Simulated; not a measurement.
# AlNi (Pm-3m): energy less the reference against strain, fitted and tested on a withheld row

The database entry behind the starting cell differs from later determinations by our own check (about 0.2 % short), so it need not match the best structure at ambient conditions.

System: AlNi (Pm-3m), 1 Al and 1 Ni in the cell. From the study “AlNi (Pm-3m): modes against uniaxial strain along [110]”.

Method: DFT LDA, scalar-relativistic, plane waves, PAW; PAW set soft_1. Settings shared by all rows: cutoff 420 eV. The runs are without spin polarisation, although the cell has an odd electron count. The PAW files were made for PBE; the program adapts parts of them to the functional of the run, but their partial waves stay those of PBE, an approximation that was not tested in this session. Only the zone centre was solved, so an instability at another wavevector cannot show here.

Stress is positive in compression; energies are extrapolated to zero smearing, and E0 is that at rest; the edges not held and the atoms are relaxed in each cell; all runs use 16×16×16 k points and Methfessel-Paxton smearing of 0.2 eV.

Results; the value marked ? is withheld:

```csv
strain (%),energy less the reference (meV/atom)
-4,?
-3,7.71
-2,3.48
-1,0.88
0,0.00
1,0.88
2,3.47
3,7.63
4,13.18
```

Fit the rows given and predict the energy less the reference at strain = -4 %.

**Law.** Counted from rest, the energy starts with the square of the strain, and a cubic term holds the first anharmonic part. In symbols, E = c2 x² + c3 x³, x in %, with energy less the reference in meV/atom.

**Fit.** Least squares on 7 rows gives c2 = 0.8483 and c3 = -0.0048175.

```csv
strain (%),computed,fit,computed − fit
-3,7.71,7.765,-0.055
-2,3.48,3.432,0.048
-1,0.88,0.853,0.027
1,0.88,0.843,0.037
2,3.47,3.355,0.115
3,7.63,7.505,0.125
4,13.18,13.264,-0.084
```

The cubic term is negative, so stretching costs less than compression of the same size.

**Prediction.** At strain = -4 % the law predicts 13.881 meV/atom. The computed value is 13.47 meV/atom, 0.411 below the prediction. The row lies beyond the fitted rows, so this is an extrapolation. The miss is 5.2 times the rms residual of the fit, 0.079.

So the prediction fails: the law follows the fitted rows but not this one.

Wall times in the study that this comes from, which may hold more runs than are used here (LDA, AlNi, 2 atoms, cutoff 420 eV), all on 4 threads of Intel Xeon Platinum 8375C at 2.90GHz (Ice Lake), shared host:

| run | k-mesh | runs | wall time |
| --- | --- | --- | --- |
| cell relaxation | 8×8×8 | 1 | 2.1 s |
| cell relaxation | 14×14×14 | 1 | 4.6 s |
| cell relaxation | 16×16×16 | 9 | 5 to 32 s each |
| DFPT phonons | 16×16×16 | 9 | 13 to 51 s each |

[Logs are printed without paths, hosts, clocks, repeated set-up lines and the standing remarks that a program may print on its own settings, such as how far it seeks lower states.]

[Hosts, paths, dates, database ids (printed as entryN), source tags and the programs' standing remarks are cut or masked in the printed files.]
